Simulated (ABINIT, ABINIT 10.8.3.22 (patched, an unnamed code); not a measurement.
# A GW chain in ABINIT: AlN (P6_3mc)

Aim: the G0W0 gap of AlN (P6_3mc) on LDA, step by step.

Method: LDA and many-body steps on it, plane waves, in ABINIT 10.8.3.22 (patched build).

The database entry behind the starting cell differs from later determinations by our own check (inner coordinate u about 0.002 short), so it need not match the best structure at ambient conditions.

### 1. Set-up

It takes space group P6_3mc (No. 186, hexagonal). The conventional cell has a = 3.113 Å, b = 3.113 Å, c = 4.981 Å, α = 90.00°, β = 90.00°, γ = 120.00°. Al has 4 N at 1.89 Å nearest. N has 4 Al at 1.89 Å nearest. Farther neighbours and most contacts between anions are not listed.

The cell and positions come from the Crystallography Open Database and are kept as given unless a step says otherwise.

### 2. Ground state

This step: ABINIT 10.8.3.22 (patched build); DFT, LDA, plane waves, norm-conserving pseudopotentials.

The ground-state density comes first.

run.abi

```
acell 3*1.0 Angstrom
rprim 
  3.113000000011 -0.000000000003 0.000000000000
  -1.556500000003 2.695937081992 0.000000000000
  0.000000000000 0.000000000000 4.981000000000
ntypat 2
znucl 13 7
natom 4
typat 1 1 2 2
xred 
  0.333333333333 0.666666666667 0.000000000000
  0.666666666667 0.333333333333 0.500000000000
  0.333333333333 0.666666666667 0.380000000000
  0.666666666667 0.333333333333 0.880000000000
pp_dirpath "pseudos"
pseudos "Al.upf, N.upf"
ecut 36
ngkpt 6 6 4
nshiftk 1
shiftk 0 0 0
kptopt 1
chksymbreak 0
nband 14
occopt 1
tolvrs 1e-10
nstep 60
prtwf 0
optforces 0
optstress 0
indata_prefix "in"
outdata_prefix "out"
tmpdata_prefix "tmp"
```

Run with:

```bash
$ abinit run.abi > log
```

Numbers of over 12 decimals in the logs are rounded to 6 here.

Log:

```text
.Version 10.8.3.22 of ABINIT. v10.8.2 released Aug 2026.

 Symmetries : space group P6_3 m c (#186); Bravais hP (primitive hexag.)
================================================================================
 Values of the parameters that define the memory need of the present run
     intxc =       0    ionmov =       0      iscf =       7    lmnmax =       6
     lnmax =       6     mgfft =      54  mpssoang =       3    mqgrid =    3001
     natom =       4  nloc_mem =       1    nspden =       1   nspinor =       1
    nsppol =       1      nsym =      12    n1xccc =    2501    ntypat =       2
    occopt =       1   xclevel =       1
-    mband =          14        mffmem =           1         mkmem =          21
       mpw =        2934          nfft =       55296          nkpt =          21
================================================================================
  Rough estimation (10% accuracy) of disk space for files :
================================================================================

--------------------------------------------------------------------------------
------------- Echo of variables that govern the present computation ------------
--------------------------------------------------------------------------------
 -outvars: echo values of preprocessed input variables --------
            acell      1.8897261259E+00  1.8897261259E+00  1.8897261259E+00 Bohr

      chksymbreak           0
             ecut      3.60000000E+01 Hartree
-          fftalg         112

              ixc       -1012
              kpt      0.00000000E+00  0.00000000E+00  0.00000000E+00
                       1.66666667E-01  0.00000000E+00  0.00000000E+00
                       3.33333333E-01  0.00000000E+00  0.00000000E+00
                       5.00000000E-01  0.00000000E+00  0.00000000E+00
                       1.66666667E-01  1.66666667E-01  0.00000000E+00
                       3.33333333E-01  1.66666667E-01  0.00000000E+00
                       3.33333333E-01  3.33333333E-01  0.00000000E+00
                       0.00000000E+00  0.00000000E+00  2.50000000E-01
                       1.66666667E-01  0.00000000E+00  2.50000000E-01
   [... 10 further rows ...]
                       3.33333333E-01  1.66666667E-01  5.00000000E-01
                       3.33333333E-01  3.33333333E-01  5.00000000E-01
         kptrlatt        6    0    0      0    6    0      0    0    4
          kptrlen      3.52963046E+01
P           mkmem          21
            natom           4
            nband          14
            ngfft          32      32      54
             nkpt          21
            nstep          60
             nsym          12
           ntypat           2
              occ      2.000000  2.000000  2.000000  2.000000  2.000000  2.000000
                       2.000000  2.000000  0.000000  0.000000  0.000000  0.000000
                       0.000000  0.000000
        optforces           0
        optstress           0
            prtwf           0
            rprim      3.1130000000E+00 -3.0000000000E-12  0.0000000000E+00
[...]
spgroup         186

           tolvrs      1.00000000E-10

             xred      3.3333333333E-01  6.6666666667E-01  1.1102230246E-16
[...]
znucl       13.00000    7.00000

================================================================================

 chkinp: Checking input parameters for consistency.

================================================================================
== DATASET  1 ==================================================================
-   mpi_nproc: 1, omp_nthreads: -1 (-1 if OMP is not activated)

--- !DatasetInfo
iteration_state: {dtset: 1, }
dimensions: {natom: 4, nkpt: 21, mband: 14, nsppol: 1, nspinor: 1, nspden: 1, mpw: 2934, }
cutoff_energies: {ecut:  36.0, pawecutdg:  -1.0, }
electrons: {nelect:   1.60000000E+01, charge:   0.00000000E+00, occopt:   1.00000000E+00, tsmear:   1.00000000E-02, }

 Real(R)+Recip(G) space primitive vectors, cartesian coordinates (Bohr,Bohr^-1):
 R(1)=  5.8827174  0.0000000  0.0000000  G(1)=  0.1699895  0.0981435  0.0000000
 R(2)= -2.9413587  5.0945827  0.0000000  G(2)=  0.0000000  0.1962869  0.0000000
 R(3)=  0.0000000  0.0000000  9.4127258  G(3)=  0.0000000  0.0000000  0.1062392
 Unit cell volume ucvol=  2.8209931E+02 bohr^3
 Angles (23,13,12)=  9.00000000E+01  9.00000000E+01  1.20000000E+02 degrees

 getcut: wavevector=  0.0000  0.0000  0.0000  ngfft=  32  32  54
         ecut(hartree)=     36.000   => boxcut(ratio)=   2.01398

--- Pseudopotential description ------------------------------------------------
- Al Generated using ONCVPSP code by D. R. Hamann
- 13.00000   3.00000  180309                  znucl, zion, pspdat
12 -1012 2 -1 1854                            pspcod,pspxc,lmax,lloc,mmax
     nproj     2     2     2
  pspatm : epsatm=    0.57439143
         --- l  ekb(1:nproj) -->
[...]
pspatm: atomic psp has been read  and splines computed

- N Generated using ONCVPSP code by D. R. Hamann
-  7.00000   5.00000  180309                  znucl, zion, pspdat
12 -1012 1 -1 1058                            pspcod,pspxc,lmax,lloc,mmax
     nproj     2     2     0
  pspatm : epsatm=    5.30777321
         --- l  ekb(1:nproj) -->
[...]
pspatm: atomic psp has been read  and splines computed

   1.88229268E+02                                ecore*ucvol(ha*bohr**3)
--------------------------------------------------------------------------------

_setup2: Arith. and geom. avg. npw (full set) are    2910.285    2910.260

================================================================================

--- !BeginCycle
iteration_state: {dtset: 1, }
solver: {iscf: 7, nstep: 60, nline: 4, wfoptalg: 0, }
tolerances: {tolvrs: 1.00E-10, }

     iter   Etot(hartree)      deltaE(h)  residm     vres2
 ETOT  1  -25.360049001870    -2.536E+01 5.573E-02 9.227E+02
 ETOT  2  -25.419467492625    -5.942E-02 1.610E-02 7.435E+02
 ETOT  3  -25.684981279308    -2.655E-01 1.357E-02 2.073E+00
 ETOT  4  -25.686120860242    -1.140E-03 7.821E-03 9.918E-02
 ETOT  5  -25.686147307158    -2.645E-05 3.235E-03 8.794E-04
 ETOT  6  -25.686147472856    -1.657E-07 2.204E-03 1.237E-04
 ETOT  7  -25.686147526853    -5.400E-08 2.652E-03 8.548E-07
 ETOT  8  -25.686147527106    -2.526E-10 2.193E-03 6.702E-08
 ETOT  9  -25.686147527134    -2.775E-11 1.592E-03 1.788E-09
 ETOT 10  -25.686147527134    -9.415E-13 1.031E-03 1.815E-11

 At SCF step   10       vres2   =  1.81E-11 < tolvrs=  1.00E-10 =>converged.

--- !ResultsGS
iteration_state: {dtset: 1, }
comment   : Summary of ground state results
lattice_vectors:
- [  5.8827174,  -0.0000000,   0.0000000, ]
- [ -2.9413587,   5.0945827,   0.0000000, ]
- [  0.0000000,   0.0000000,   9.4127258, ]
lattice_lengths: [   5.88272,    5.88272,    9.41273, ]
lattice_angles: [ 90.000,  90.000, 120.000, ] # degrees, (23, 13, 12)
lattice_volume:   2.8209931E+02
convergence: {deltae: -9.415E-13, res2:  1.815E-11, residm:  1.031E-03, diffor:  0.000E+00, }
etotal    :  -2.56861475E+01
entropy   :   0.00000000E+00
fermie    :   2.07969323E-01
cartesian_stress_tensor: null
pressure_GPa: null
xred      :
- [  3.3333E-01,   6.6667E-01,   1.1102E-16, Al]
- [  6.6667E-01,   3.3333E-01,   5.0000E-01, Al]
- [  3.3333E-01,   6.6667E-01,   3.8000E-01,  N]
- [  6.6667E-01,   3.3333E-01,   8.8000E-01,  N]
cartesian_forces: null
force_length_stats: {min: null, max: null, mean: null, }

 Integrated electronic density in atomic spheres:
 ------------------------------------------------
 Atom  Sphere_radius  Integrated_density
[...]
4        2.00000          5.34572500
================================================================================

 ----iterations are completed or convergence reached----

 Mean square residual over all n,k,spin=   55.697E-07; max=  10.310E-04
 reduced coordinates (array xred) for    4 atoms
       0.333333333333      0.666666666667      0.000000000000
       0.666666666667      0.333333333333      0.500000000000
       0.333333333333      0.666666666667      0.380000000000
       0.666666666667      0.333333333333      0.880000000000
 rms dE/dt=  0.0000E+00; max dE/dt=  0.0000E+00; dE/dt below (all hartree)
    1       0.000000000000      0.000000000000      0.000000000000
    2       0.000000000000      0.000000000000      0.000000000000
    3       0.000000000000      0.000000000000      0.000000000000
    4       0.000000000000      0.000000000000      0.000000000000

 cartesian coordinates (angstrom) at end:
    1      1.67e-12     1.797291     0.000000
    2      1.556500     0.898646     2.490500
    3      1.67e-12     1.797291     1.892780
    4      1.556500     0.898646     4.383280
 length scales=  1.889726125908  1.889726125908  1.889726125908 bohr
              =  1.000000000000  1.000000000000  1.000000000000 angstroms
 prteigrs : about to open file out_EIG
 Fermi (or HOMO) energy (hartree) =   0.20797   Average Vxc (hartree)=  -0.40307
 Eigenvalues (hartree) for nkpt=  21  k points:
 kpt#   1, nband= 14, wtk=  0.00694, kpt=  0.0000  0.0000  0.0000 (reduced coord)
  -0.34284   -0.26113   -0.01340    0.17723    0.17723    0.20143    0.20143    0.20797
   0.36434    0.44914    0.59278    0.61208    0.61208    0.68432
 prteigrs : prtvol=0 or 1, do not print more k-points.

--- !EnergyTerms
iteration_state     : {dtset: 1, }
comment             : Components of total free energy in Hartree
kinetic             :  1.63935807916455E+01
hartree             :  5.61716888739881E+00
xc                  : -8.49234516615813E+00
Ewald energy        : -2.17432241271520E+01
psp_core            :  6.67244707056834E-01
local_psp           : -1.66983499130991E+01
non_local_psp       : -1.43022270682644E+00
total_energy        : -2.56861475271345E+01
total_energy_eV     : -6.98955681532106E+02
band_energy         :  2.79891230042359E-01

== END DATASET(S) ==============================================================
================================================================================

 -outvars: echo values of variables after computation  --------
           etotal     -2.5686147527E+01
            nband          14
             nkpt          21
          spgroup         186
 [... the other variables as echoed above ...]

 Calculation completed.
```

Elapsed: 19 s, on 1 MPI rank of Arm Neoverse V2, shared host; peak memory 0.07 GiB.

Numbers from this step:

```yaml
total_energy: -698.9557 eV
gap: 4.255 eV
k_of_the_valence_top: 0, 0, 0
k_of_the_conduction_bottom: 0, 0, 0
least_direct_gap: 4.255 eV
```

The gap is direct, at Γ.

(Continued in part 2 of 3.)

[Paths, hosts, dates, memory and timing lines, banners, echoed tables and standing remarks are left out of the program output.]

[Logs are printed without paths, hosts, clocks, repeated set-up lines and the standing remarks that a program may print on its own settings, such as how far it seeks lower states.]

[Runs of the session that timed out or met a known fault of the program may be left out.]

[Hosts, paths, dates, database ids (printed as entryN), source tags and the programs' standing remarks are cut or masked in the printed files.]

[G0W0 gaps are taken among the corrected bands and points alone; a level outside them can change the order at an edge.]

[Where the unnamed code stands beside ABINIT at settings called matched, ABINIT's density can come from a denser mesh and the files from another edition; pairs whose starting gaps differed by over 0.03 eV were left out, so agreement reads better than it is.]
